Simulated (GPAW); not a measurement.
Entries from a set of simulations; values are calculated unless marked as measured.

## How BN absorbs and reflects light

The structure is hexagonal, space group P6_3mc (No. 186). Conventional cell: a = 2.536 Å, b = 2.536 Å, c = 4.199 Å, α = 90.00°, β = 90.00°, γ = 120.00°. Nearest to N lie 4 B at 1.56 to 1.57 Å. Nearest to B lie 4 N at 1.56 to 1.57 Å. Farther neighbours and most contacts between anions are not listed.

```xyz
4
Lattice="2.5360 0.0000 0.0000 -1.2680 2.1962 0.0000 0.0000 0.0000 4.1990" Properties=species:S:1:pos:R:3 pbc="T T T"
N     0.0000    1.4642    3.6741
N     1.2680    0.7321    1.5746
B     0.0000    1.4642    2.0995
B     1.2680    0.7321    0.0000
```

```
method                                                                                           : DFT, PBE, plane-wave PAW (GPAW data sets), scalar-relativistic, RPA, optical limit (and 2 further levels or steps)
program                                                                                          : GPAW 26.7.0
settings of one run                                                                              : response mesh 14×14×8, line width 0.15 eV, local field cutoff 60 eV, cutoff 500 eV, RPA kernel
cost                                                                                             : 3 runs, 67 s in all on 1 thread of Arm Neoverse V1, shared host (the runs of this entry)
notes                                                                                            : The database entry behind the starting cell has ideal inner coordinates that were not refined. The mesh misses the corner K of the hexagonal zone, so gaps read from it can be too wide where band edges lie there. Excitons and phonon-assisted transitions are missing; PBE gaps are as a rule too small, which pulls the onset down and ε∞ up. Distinct maxima of Im ε, read by a parabola through the highest points, lie at 10.64 eV (12), 11.34 eV (14) and 12.32 eV (10) for E ∥ x.
electronic dielectric constant ε∞, mean over x, y and z (by symmetry where fewer were run) (RPA) : 4.52
main peak of Im epsilon, first axis                                                              : 11.3 eV
```

At this level (PBE, RPA) BN has a mean ε∞ = 4.52 and n = 2.11 at 1550 nm (E ∥ x), and Im ε peaks at 11.3 eV (E ∥ x). On the mesh the gap is 5.26 eV and the least direct gap 8.32 eV, so on this mesh the band edges lie at different points.

[Machine, clock and banner lines and Python warnings are left out of the logs.]

[Logs are printed without paths, hosts, clocks, repeated set-up lines and the standing remarks that a program may print on its own settings, such as how far it seeks lower states.]

[Hosts, paths, dates, database ids (printed as entryN), source tags and the programs' standing remarks are cut or masked in the printed files.]
